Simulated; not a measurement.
# The valence band of NaClO4 as photoemission sees it, part 2 of 3

Wanted: projected DOS of NaClO4, weighted into photoemission and X-ray emission spectra, at several levels of theory.

DFT, PBEsol, plane-wave PAW, default files, scalar-relativistic (the session's first sound run).

So far. Step 2 (The base run): At this lattice the functional leaves a pressure of 3.5 GPa, which widens the bands against the functional's own equilibrium.

## Step 3: With r²SCAN

This step: DFT, r2SCAN, plane-wave PAW, default files, scalar-relativistic.

The run is repeated with r²SCAN on the same cell, to see how much the levels hang on the functional.

File input.yaml:

```yaml
crystal:
  lattice:
    - [-2.4627043181, 2.4627043181, 3.1530216]
    - [2.4627043181, -2.4627043181, 3.1530216]
    - [2.4627043181, 2.4627043181, -3.1530216]
  atoms:
    - { symbol: Cl, position: [0.0, 0.0, 0.0] }
    - { symbol: Na, position: [0.5, 0.5, 0.0] }
    - { symbol: O, position: [0.69785418, 0.69785418, 0.66335737] }
    - { symbol: O, position: [0.30214582, 0.96550319, 0.0] }
    - { symbol: O, position: [0.96550319, 0.30214582, 0.0] }
    - { symbol: O, position: [0.03449681, 0.03449681, 0.33664263] }
kpoints:
  mp_grid: { grid: [8, 8, 8] }
  band_path:
    path:
      - [[0.0, 0.0, 0.0], [0.0, 0.0, 0.5], [0.25, 0.25, 0.25], [0.0, 0.5, 0.0], [0.0, 0.0, 0.0], [0.5, 0.5, -0.5], [0.402514, 0.597486, -0.402514]]
      - [[-0.402514, 0.402514, 0.402514], [0.0, 0.0, 0.0]]
      - [[0.0, 0.0, 0.5], [-0.305029, 0.305029, 0.5]]
      - [[0.5, 0.5, -0.305029], [0.5, 0.5, -0.5]]
    npoints: 10
scf:
  occupations: { method: fermi_dirac, width: 0.02 }
  n_extra_bands: 16
hamiltonian:
  xc: r2scan
  pseudopotentials: { kind: paw }
output:
  forces: true
  stress: true
  dos:
    projected: true
    de: 0.05
    e_range: [-30, 12]
    nscf_kmesh: { grid: [12, 12, 12] }
  fatbands: true
```

Started as:

```sh
$ dft run input.yaml --threads 2 --pin off --max-ram 4096MiB --backend cpu --events-out ev --progress --plain --runs-dir out
```

Numbers of over 12 decimals in the logs are rounded to 6 here.

The log of the run:

```text
[...]
Crystal: 6 atoms, lattice volume = 76.491 Å³
Basis set: ecut = 500 eV, 1971 PW (Γ), exchange–correlation on 144×144×144 points (64 copies of the dense FFT grid, shifted against one another)
Bands: 36, of which v1, the nominal top of the filled ones, is band 20 counted from 1 (19 counted from 0)
Symmetry: 8 space group operations
[...]
k-points: 59 of 512 (time reversal used)
[...]
SCF iter   1: F=—  HF=-4839.883580 eV  |F-HF|=—  |Δ(HF+E_count)|=         —  Δρ=9.88e-3  dr2=6.23e-2  dr2_τ=6.49e-1  ethr=1.77e-3  ⟨swp⟩=6.4  Hψ=11563  notcnv=0  defer=113
[...]
SCF iter   6: F=-4839.949781 eV  HF=-4839.949781 eV  |F-HF|=1.26e-7  |Δ(HF+E_count)|=   9.41e-7  Δρ=2.05e-5  dr2=7.37e-8  dr2_τ=2.73e-8  ethr=2.50e-10  ⟨swp⟩=11.5  Hψ=13087  notcnv=0
SCF 1 converged in 6 iterations: F = -4839.949781 eV  dr2 = 7.37e-8
[...]
NSCF: frozen V_eff on 94 k-points
[...]
SCF converged after 6 iterations
Free energy (F): -4839.949781 eV
[...]
Internal energy: -4839.949781 eV  (E = F + TS)
E sigma→0 (E₀):  -4839.949781 eV
Fermi energy:    5.387366 eV
[...]
--- Forces (eV/Å), atoms counted from 1 ---
  atom   1  Cl    -0.00000000    -0.00000000     0.00000000
  atom   2  Na     0.00000000     0.00000000     0.00000000
  atom   3  O     -0.10668332    -0.10668332    -0.09888319
  atom   4  O     -0.10668332     0.10668332     0.09888319
  atom   5  O      0.10668332    -0.10668332     0.09888319
  atom   6  O      0.10668332     0.10668332    -0.09888319
  max |Σ_I F_I| component: 6.94e-17 eV/Å
--- Stress (GPa, compression-positive) ---
        1.433114       0.000000       0.000000
        0.000000       1.433114      -0.000000
        0.000000      -0.000000       1.414791
  P = ⅓ Tr σ = 1.4270 GPa (14.270 kbar)
--- Band table (eV; the first three rows and the last of 59) ---
  k-point 0: bands = [... 16 lower, -0.1689, 1.0695, 1.2011, 1.2011, 8.6814, 10.4898, 11.2694, 11.2694, ... 12 higher]
  k-point 1: bands = [... 16 lower, -0.2171, 1.1720, 1.2236, 1.2608, 8.9836, 10.5309, 11.1531, 11.1823, ... 12 higher]
  k-point 2: bands = [... 16 lower, -0.3047, 1.3175, 1.3981, 1.4139, 9.6589, 10.6019, 10.8849, 10.9703, ... 12 higher]
  k-point 58: bands = [... 16 lower, -1.0564, 1.7403, 1.7403, 2.0786, 10.3817, 10.3817, 10.5952, 10.9933, ... 12 higher]
```

Elapsed: 56 s, on 2 threads of Arm Neoverse V2, shared host; peak memory 0.64 GiB.

Numbers from this step:

- free energy: -4839.9498 eV
- Fermi energy: 5.387 eV
- pressure: 1.427 GPa
- gap on the k-mesh: 6.603 eV
- share of occupied states in no projected shell: 0.0168 of the occupied states in the window
- gap on the path: 6.603 eV
- least direct gap on the path: 7.480 eV

The electronic bands at the labelled points (eV, zero at the valence-band maximum; v1 is the highest filled band, c1 the lowest empty one):

```tsv
point	v4	v3	v2	v1
Γ	-2.25	-1.01	-0.88	-0.88
halfway	-2.38	-0.76	-0.68	-0.67
X	-2.52	-0.56	-0.50	-0.32
halfway	-2.63	-0.57	-0.53	-0.33
P	-2.88	-0.57	-0.57	-0.33
halfway	-2.46	-0.74	-0.56	-0.26
N	-2.29	-0.88	-0.54	-0.24
halfway	-2.27	-0.90	-0.72	-0.58
Γ	-2.25	-1.01	-0.88	-0.88
halfway	-2.67	-0.62	-0.62	-0.44
M	-3.13	-0.34	-0.34	0.00
halfway	-3.10	-0.35	-0.34	-0.01
S	-3.01	-0.40	-0.36	-0.06
jump to S0	-3.01	-0.40	-0.36	-0.06
halfway	-2.54	-0.73	-0.64	-0.57
Γ	-2.25	-1.01	-0.88	-0.88
jump to X	-2.52	-0.56	-0.50	-0.32
halfway	-2.56	-0.51	-0.49	-0.26
R	-2.82	-0.42	-0.41	-0.11
jump to G	-2.82	-0.42	-0.41	-0.11
halfway	-3.03	-0.36	-0.36	-0.03
M	-3.13	-0.34	-0.34	0.00
```

Of the projections kept (Cl s, Cl p, Na s, O s, O p, not projected), the largest for each band there; the rest of the weight can lie on other orbitals:

```tsv
point	v4	v3	v2	v1
Γ	O p 0.94	O p 1.00	O p 0.99	O p 0.99
X	O p 0.94	O p 0.99	O p 0.99	O p 1.00
P	O p 0.91	O p 0.99	O p 0.99	O p 1.00
N	O p 0.94	O p 0.99	O p 0.99	O p 0.99
Γ	O p 0.94	O p 1.00	O p 0.99	O p 0.99
M	O p 0.93	O p 0.99	O p 0.99	O p 1.00
```

The DOS has structure finer than the step of the table below, so its rows give means over 2 eV, whole bins alone (the curve runs from -23.0 to 15.2 eV). Peaks (eV: height): total -21.3: 28.5, -20.9: 30.8, -0.6: 14.7, 8.5: 17.9; O 2p -3.5: 9.33, -3.1: 7.35, -0.6: 14.6, 8.5: 7.62; O 2s -21.4: 4.14, -20.9: 16.1, -10.2: 4.91, -7.7: 2.85; Cl 3p -21.4: 1.82, -20.9: 6.97, -7.7: 2.40, 8.4: 5.45; Na 3p* 8.2: 0.993, 8.4: 2.66, 13.4: 2.19, 14.7: 4.05.

* holds the states left over by the projection beside any projected weight of its own. DOS against E, zero at the valence-band maximum; means over each step; 7 of 8 lines; values in states/eV/cell:

```tsv
E (eV)	total	O 2p	O 2s	Cl 3p	Na 3p*	Cl 3s	Na 3s
-20	2.36	0.120	1.25	0.543	0	6.0e-5	0.00484
-18	0	0	0	0	0	0	0
-16	0	0	0	0	0	0	0
-14	0	0	0	0	0	0	0
-12	0	0	0	0	0	0	0
-10	1.00	0.267	0.561	0.00121	0.00898	0.129	0.0329
-8	2.96	1.51	0.765	0.623	0.0448	6.9e-4	0.0196
-6	0.0387	0.0195	0.0105	0.00784	8.0e-4	2.3e-6	1.3e-4
-4	2.74	2.55	0.00940	0.0227	0.129	5.0e-4	0.0341
-2	2.26	2.11	0.0153	0.0245	0.105	6.1e-4	0.00423
0	3.00	2.97	0.00107	0.00116	0.0178	1.1e-4	0.00238
2	0	0	0	0	0	0	0
4	0	0	0	0	0	0	0
6	0.0201	0.00339	0.00461	1.3e-5	1.9e-4	0.00229	0.00958
8	3.90	1.52	0.233	1.11	0.570	0.296	0.179
10	0.897	0.177	0.0320	0.0519	0.110	0.0589	0.467
12	1.47	0.0464	0.0124	0.0530	1.19	0.00328	0.164
14	2.17	0.0386	0.00518	0.0335	2.06	0.00809	0.0210
```

Maxima picked by a test of local sharpness, so broad peaks and shoulders can be missing; peaks within 0.45 eV of a curve's cut are left out. Valence peaks, by row:

```tsv
photon energy (eV)	binding energy (eV)	height (% of the maximum within 13 eV)	main shell	its share (%)
21.2	3.083	70.01	O 2p	98.82
21.2	0.583	100	O 2p	99.93
40.8	21.18	23.84	Na 2p	64.28
40.8	10.18	9.619	O 2p	63.01
40.8	7.433	38.47	O 2p	85.95
40.8	3.083	69.59	O 2p	99.6
40.8	0.583	100	O 2p	99.93
600	21.13	207.9	Na 2p	52.97
600	10.18	53.76	O 2s	77.77
600	7.433	100	O 2s	58.52
600	3.083	39.43	O 2p	91.43
600	0.583	52.68	O 2p	98.65
1487	21.08	176	O 2s	54.77
1487	10.18	66.56	O 2s	74.52
1487	7.433	100	O 2s	69.41
1487	3.083	21.11	O 2p	83.17
1487	0.583	26.07	O 2p	97.12
5415	21.03	152.5	O 2s	76.24
5415	10.18	90.85	O 2s	64.75
5415	7.433	100	O 2s	82.33
5415	0.583	9.017	O 2p	90.96
```

Spectra as before, but with a recipe of its own (widths, and in some runs the light), which changes peak heights and what is resolved: Gaussian 0.3 eV, Lorentzian 0.1 eV plus 0.05 times the binding energy, unpolarised light, analyser at 60°, Fermi edge at 300 K; some photon energies differ too.

Side by side:

```tsv
quantity	this run	base run	difference
gap on the path (eV)	6.6028	5.7928	0.810
least direct gap on the path (eV)	7.4803	6.6699	0.810
gap on the k-mesh (eV)	6.6028	5.7928	0.810
```

The two runs differ clearly in the gap on the k-mesh: 6.60 eV against 5.79 eV.

At this level the gap is 6.60 eV on the path.

## Step 4: With LDA

This step: DFT, LDA, plane-wave PAW, default files, scalar-relativistic.

The run is repeated with LDA on the same cell, to see how much the levels hang on the functional.

input.yaml, as its differences from that of step 3:

```diff
@@ -25,3 +25,3 @@
 hamiltonian:
-  xc: r2scan
+  xc: lda
   pseudopotentials: { kind: paw }
```

The log of the run:

```text
[...]
Crystal: 6 atoms, lattice volume = 76.491 Å³
Basis set: ecut = 420 eV, 1487 PW (Γ)
Bands: 36, of which v1, the nominal top of the filled ones, is band 20 counted from 1 (19 counted from 0)
Symmetry: 8 space group operations
[...]
k-points: 59 of 512 (time reversal used)
[...]
SCF iter   1: F=—  HF=-4725.300993 eV  |F-HF|=—  |Δ(HF+E_count)|=         —  Δρ=1.23e-2  dr2=8.76e-2  ethr=1.77e-3  ⟨swp⟩=6.2  Hψ=11044  notcnv=0  defer=110
[...]
SCF iter   7: F=-4725.272943 eV  HF=-4725.272943 eV  |F-HF|=1.28e-9  |Δ(HF+E_count)|=   5.00e-8  Δρ=2.28e-6  dr2=2.14e-9  ethr=2.06e-10  ⟨swp⟩=2.0  Hψ=5900  notcnv=0
SCF 1 converged in 7 iterations: F = -4725.272943 eV  dr2 = 2.14e-9
[...]
SCF converged after 7 iterations
Free energy (F): -4725.272943 eV
[...]
Internal energy: -4725.272943 eV  (E = F + TS)
E sigma→0 (E₀):  -4725.272943 eV
Fermi energy:    5.059227 eV
[...]
--- Forces (eV/Å), atoms counted from 1 ---
  atom   1  Cl    -0.00000000     0.00000000    -0.00000000
  atom   2  Na     0.00000000     0.00000000     0.00000000
  atom   3  O     -0.07118606    -0.07118606    -0.10063884
  atom   4  O     -0.07118606     0.07118606     0.10063884
  atom   5  O      0.07118606    -0.07118606     0.10063884
  atom   6  O      0.07118606     0.07118606    -0.10063884
  max |Σ_I F_I| component: 4.16e-17 eV/Å
--- Stress (GPa, compression-positive) ---
       -0.997796      -0.000000       0.000000
       -0.000000      -0.997796      -0.000000
        0.000000      -0.000000      -0.930629
  P = ⅓ Tr σ = -0.9754 GPa (-9.754 kbar)
--- Band table (eV; the first three rows and the last of 59) ---
  k-point 0: bands = [... 16 lower, -0.0200, 1.2178, 1.3550, 1.3550, 7.8525, 9.7547, 10.5775, 10.5775, ... 12 higher]
  k-point 1: bands = [... 16 lower, -0.0774, 1.3234, 1.3776, 1.4168, 8.1547, 9.8012, 10.4590, 10.4912, ... 12 higher]
  k-point 2: bands = [... 16 lower, -0.1647, 1.4748, 1.5589, 1.5728, 8.8268, 9.8798, 10.1854, 10.2782, ... 12 higher]
  k-point 58: bands = [... 16 lower, -0.9544, 1.9126, 1.9126, 2.2515, 9.7201, 9.7201, 9.7653, 10.3149, ... 12 higher]
```

Elapsed: 34 s, on 2 threads; peak memory 0.45 GiB.

Numbers from this step:

| Item | Value |
| --- | --- |
| free energy | -4725.2729 eV |
| Fermi energy | 5.059 eV |
| pressure | -0.9754 GPa |
| gap on the k-mesh | 5.601 eV |
| share of occupied states in no projected shell | 0.0164 of the occupied states in the window |
| gap on the path | 5.601 eV |
| least direct gap on the path | 6.497 eV |

Electronic bands along the path, in eV, zero at the valence-band maximum; v1 is the highest filled band, c1 the lowest empty one:

```tsv
point	v4	v3	v2	v1	c1
Γ	-2.27	-1.03	-0.90	-0.90	5.60
halfway	-2.42	-0.78	-0.69	-0.68	6.58
X	-2.56	-0.56	-0.51	-0.33	7.24
halfway	-2.67	-0.57	-0.54	-0.33	7.21
P	-2.91	-0.57	-0.57	-0.33	7.27
halfway	-2.50	-0.76	-0.56	-0.27	7.19
N	-2.32	-0.91	-0.55	-0.24	7.26
halfway	-2.29	-0.92	-0.73	-0.59	6.45
Γ	-2.27	-1.03	-0.90	-0.90	5.60
halfway	-2.72	-0.63	-0.63	-0.45	6.91
M	-3.21	-0.34	-0.34	0.00	7.47
halfway	-3.16	-0.36	-0.34	-0.01	7.45
S	-3.05	-0.41	-0.36	-0.06	7.42
jump to S0	-3.05	-0.41	-0.36	-0.06	7.42
halfway	-2.58	-0.75	-0.65	-0.58	6.87
Γ	-2.27	-1.03	-0.90	-0.90	5.60
jump to X	-2.56	-0.56	-0.51	-0.33	7.24
halfway	-2.59	-0.51	-0.49	-0.26	7.34
R	-2.86	-0.42	-0.41	-0.11	7.35
jump to G	-2.86	-0.42	-0.41	-0.11	7.35
halfway	-3.09	-0.36	-0.36	-0.03	7.42
M	-3.21	-0.34	-0.34	0.00	7.47
```

Of the projections kept (Cl s, Cl p, Na s, O s, O p, not projected), the largest for each band there; the rest of the weight can lie on other orbitals:

```tsv
point	v4	v3	v2	v1	c1
Γ	O p 0.93	O p 1.00	O p 0.99	O p 0.99	Na s 0.50
X	O p 0.94	O p 0.99	O p 0.99	O p 1.00	O p 0.32
P	O p 0.94	O p 0.99	O p 0.99	O p 1.00	O p 0.50
N	O p 0.93	O p 0.99	O p 0.99	O p 0.99	O p 0.38
Γ	O p 0.93	O p 1.00	O p 0.99	O p 0.99	Na s 0.50
M	O p 0.92	O p 0.99	O p 0.99	O p 1.00	Cl p 0.40
```

The DOS has structure finer than the step of the table below, so its rows give means over 2 eV, whole bins alone (the curve runs from -27.2 to 14.7 eV). Peaks (eV: height): total -26.3: 18.4, -20.7: 58.3, -19.8: 41.7, 7.6: 19.1; O 2p -3.5: 8.82, -3.0: 7.81, -0.6: 14.2, 7.6: 7.84; O 2s -26.3: 5.78, -19.8: 25.0, -9.5: 4.59, -7.4: 3.15; Cl 3p -19.8: 11.9, -7.4: 2.28, 7.6: 5.92; Na 3p* 7.6: 3.15, 12.0: 2.20, 13.3: 3.96, 14.4: 4.43.

* holds the states left over by the projection beside any projected weight of its own. Table of DOS by E, zero at the valence-band maximum; means over each step; 7 of 8 lines; values in states/eV/cell:

```tsv
E (eV)	total	O 2p	O 2s	Cl 3p	Na 3p*	Cl 3s	Na 3s
-26	1.00	0.162	0.313	4.2e-5	0	0.495	0.0175
-24	0	0	0	0	0	0	0
-22	0	0	0	0	0	0	0
-20	6.00	0.210	1.84	0.894	0	4.9e-4	0.0129
-18	0	0	0	0	0	0	0
-16	0	0	0	0	0	0	0
-14	0	0	0	0	0	0	0
-12	0	0	0	0	0	0	0
-10	1.000	0.261	0.573	0.00178	0.00996	0.116	0.0389
-8	2.02	1.01	0.567	0.400	0.0313	7.0e-4	0.0103
-6	0.977	0.481	0.278	0.190	0.0156	2.7e-4	0.0126
-4	2.79	2.57	0.0139	0.0305	0.136	7.0e-4	0.0396
-2	2.22	2.06	0.0175	0.0277	0.107	6.9e-4	0.00375
0	2.99	2.97	0.00132	0.00141	0.0182	1.4e-4	0.00281
2	0	0	0	0	0	0	0
4	0	0	0	0	0	0	0
6	0.278	0.0705	0.0467	0.00584	0.00922	0.0439	0.102
8	3.83	1.51	0.208	1.10	0.584	0.265	0.161
10	1.55	0.181	0.0380	0.0608	0.680	0.0494	0.540
12	1.87	0.0356	0.00677	0.0476	1.75	0.00480	0.0201
```

Maxima picked by a test of local sharpness, so broad peaks and shoulders can be missing; peaks within 0.45 eV of a curve's cut are left out. Valence peaks, by row:

```tsv
photon energy (eV)	binding energy (eV)	height (% of the maximum within 13 eV)	main shell	its share (%)
60	26.28	7.686	O 2s	35.86
60	20.63	69.13	Na 2p	92.95
60	19.83	38.11	O 2s	48.7
60	9.484	16.91	O 2s	51.19
60	7.184	47.88	O 2p	72.64
60	3.434	67.12	O 2p	99.21
60	2.984	67.03	O 2p	99.23
60	0.5839	100	O 2p	99.89
600	26.28	40.74	Cl 3s	54.59
600	20.63	154.7	Na 2p	82.41
600	19.78	166.8	O 2s	69.87
600	9.484	65.11	O 2s	81.61
600	7.184	100	O 2s	67.38
600	3.434	26.4	O 2p	87.51
600	2.984	26.24	O 2p	87.94
600	0.5839	35.25	O 2p	98.32
1487	26.28	61.13	Cl 3s	66.39
1487	20.58	92.02	Na 2p	64.82
1487	19.78	168.1	O 2s	81.06
1487	9.484	79.75	O 2s	77.87
1487	7.184	100	O 2s	78.75
1487	3.434	12.38	O 2p	72.76
1487	2.984	12.2	O 2p	73.78
1487	0.5839	14.15	O 2p	95.53
5415	26.28	100.9	Cl 3s	78.24
5415	19.78	161.9	O 2s	92.08
5415	9.484	100	O 2s	67.98
5415	7.184	95.43	O 2s	90.34
5415	3.434	5.273	O 2p	39.69
5415	2.584	5.42	O 2s	50.96
```

Spectra as before, but with a recipe of its own (widths, and in some runs the light), which changes peak heights and what is resolved: Gaussian 0.15 eV, Lorentzian 0.1 eV plus 0.03 times the binding energy, linear light, analyser at 0°, Fermi edge at 20 K; some photon energies differ too.

The two runs compared:

```tsv
quantity	this run	base run	difference
gap on the path (eV)	5.601	5.7928	-0.192
least direct gap on the path (eV)	6.4975	6.6699	-0.172
gap on the k-mesh (eV)	5.6010	5.7928	-0.192
```

The two runs differ clearly in the gap on the path: 5.60 eV against 5.79 eV.

At this level the gap is 5.60 eV on the path.

## Step 5: A coarser DOS mesh

This step: DFT, PBEsol, plane-wave PAW, default files, scalar-relativistic.

A coarser mesh is cheaper; this run shows what it does to the DOS. The DOS is also smeared by Gaussians here, in place of tetrahedra.

input.yaml, the sections that differ from step 4:

```yaml
kpoints:
  mp_grid: { grid: [8, 8, 8] }
hamiltonian:
  xc: pbesol
  pseudopotentials: { kind: paw }
output:
  forces: true
  stress: true
  dos:
    projected: true
    de: 0.05
    e_range: [-30, 12]
    nscf_kmesh: { grid: [4, 4, 4] }
    method: { smearing: { sigma: 0.3, scheme: gaussian } }
# crystal, scf: as in step 4
```

The log of the run:

```text
[...]
Crystal: 6 atoms, lattice volume = 76.491 Å³
Basis set: ecut = 420 eV, 1487 PW (Γ), exchange–correlation on 64×64×64 points (8 copies of the dense FFT grid, shifted against one another)
Bands: 36, of which v1, the nominal top of the filled ones, is band 20 counted from 1 (19 counted from 0)
Symmetry: 8 space group operations
[...]
k-points: 59 of 512 (time reversal used)
[...]
SCF iter   1: F=—  HF=-4773.758646 eV  |F-HF|=—  |Δ(HF+E_count)|=         —  Δρ=9.51e-3  dr2=4.77e-2  ethr=1.77e-3  ⟨swp⟩=6.3  Hψ=11104  notcnv=0  defer=105
[...]
SCF iter   6: F=-4773.751469 eV  HF=-4773.751469 eV  |F-HF|=1.72e-7  |Δ(HF+E_count)|=   2.73e-6  Δρ=1.60e-5  dr2=7.01e-8  ethr=2.50e-10  ⟨swp⟩=11.0  Hψ=12386  notcnv=0
SCF 1 converged in 6 iterations: F = -4773.751469 eV  dr2 = 7.01e-8
[...]
SCF converged after 6 iterations
Free energy (F): -4773.751469 eV
[...]
Internal energy: -4773.751469 eV  (E = F + TS)
E sigma→0 (E₀):  -4773.751469 eV
Fermi energy:    5.435650 eV
[...]
--- Forces (eV/Å), atoms counted from 1 ---
  atom   1  Cl    -0.00000000     0.00000000     0.00000000
  atom   2  Na     0.00000000     0.00000000    -0.00000000
  atom   3  O     -0.30395843    -0.30395843    -0.32195689
  atom   4  O     -0.30395843     0.30395843     0.32195689
  atom   5  O      0.30395843    -0.30395843     0.32195689
  atom   6  O      0.30395843     0.30395843    -0.32195689
  max |Σ_I F_I| component: 5.55e-17 eV/Å
--- Stress (GPa, compression-positive) ---
        3.346045       0.000000       0.000000
        0.000000       3.346045      -0.000000
        0.000000      -0.000000       3.676357
  P = ⅓ Tr σ = 3.4561 GPa (34.561 kbar)
--- Band table (eV; the first three rows and the last of 59) ---
  k-point 0: bands = [... 16 lower, 0.2748, 1.5231, 1.6546, 1.6546, 8.3245, 10.1494, 10.9391, 10.9391, ... 12 higher]
  k-point 1: bands = [... 16 lower, 0.2221, 1.6257, 1.6769, 1.7146, 8.6215, 10.1926, 10.8266, 10.8555, ... 12 higher]
  k-point 2: bands = [... 16 lower, 0.1368, 1.7711, 1.8525, 1.8682, 9.2786, 10.2652, 10.5656, 10.6499, ... 12 higher]
  k-point 58: bands = [... 16 lower, -0.6346, 2.1974, 2.1974, 2.5318, 10.0964, 10.0964, 10.1761, 10.6788, ... 12 higher]
```

Wall time 8.8 s (2 threads); peak memory 0.44 GiB; 17 s of CPU time.

Numbers from this step:

```yaml
free_energy: -4773.7515 eV
fermi_energy: 5.436 eV
pressure: 3.456 GPa
gap_on_the_k_mesh: 5.793 eV
share_of_occupied_states_in_no_projected_shell: 0.0163 of the occupied states in the window
```

The DOS has structure finer than the step of the table below, so its rows give means over 2 eV, whole bins alone (the curve runs from -27.1 to 14.8 eV). Peaks (eV: height): total -20.6: 11.0, -20.0: 10.6, -0.6: 8.08, 7.7: 9.58; O 2p -7.2: 3.95, -2.9: 6.67, -0.6: 8.01, 7.7: 3.88; O 2s -26.4: 1.18, -19.9: 6.19, -9.7: 1.79, -7.2: 2.17; Cl 3p -20.0: 2.90, -7.2: 1.60, 7.7: 3.01; Na 3p* 7.7: 1.51, 11.7: 1.97, 13.5: 3.62.

* holds the states left over by the projection beside any projected weight of its own. DOS against E, zero at the valence-band maximum; means over each step; 7 of 8 lines; values in states/eV/cell:

```tsv
E (eV)	total	O 2p	O 2s	Cl 3p	Na 3p*	Cl 3s	Na 3s
-26	0.997	0.159	0.318	4.2e-5	0	0.491	0.0173
-24	0	0	0	0	0	0	0
-22	0.130	5.5e-4	0.00572	0.00276	0	1.5e-5	4.1e-5
-20	5.87	0.200	1.87	0.875	0	4.5e-4	0.0126
-18	7.8e-5	0	4.6e-5	2.1e-5	0	0	0
-16	0	0	0	0	0	0	0
-14	0	0	0	0	0	0	0
-12	0	0	0	0	0	0	0
-10	0.995	0.259	0.568	0.00155	0.00927	0.120	0.0363
-8	2.16	1.08	0.595	0.439	0.0327	0.00123	0.0126
-6	0.842	0.417	0.234	0.169	0.0131	2.5e-4	0.00888
-4	2.69	2.48	0.0113	0.0273	0.132	6.3e-4	0.0358
-2	2.48	2.32	0.0171	0.0282	0.113	6.7e-4	0.00587
0	2.83	2.81	0.00116	0.00125	0.0167	1.2e-4	0.00246
2	0	0	0	0	0	0	0
4	0	0	0	0	0	0	1.3e-6
6	0.251	0.0678	0.0405	0.00721	0.00944	0.0405	0.0855
8	3.80	1.52	0.207	1.11	0.565	0.265	0.131
10	1.37	0.173	0.0367	0.0444	0.486	0.0525	0.579
12	1.73	0.0324	0.00732	0.0481	1.61	0.00314	0.0294
```

(Continued in part 3 of 3.)

[Logs are printed without paths, hosts, clocks, repeated set-up lines and the standing remarks that a program may print on its own settings, such as how far it seeks lower states.]

[Hosts, paths, dates, database ids (printed as entryN), source tags and the programs' standing remarks are cut or masked in the printed files.]

[Maps of the electrostatic potential energy from the program leave out the sawtooth potential of an applied field or a dipole correction, so their vacuum need not be flat; work functions include it.]

[Peak lists hold at most the 14 tallest peaks of each spectrum; further lines can be left out.]
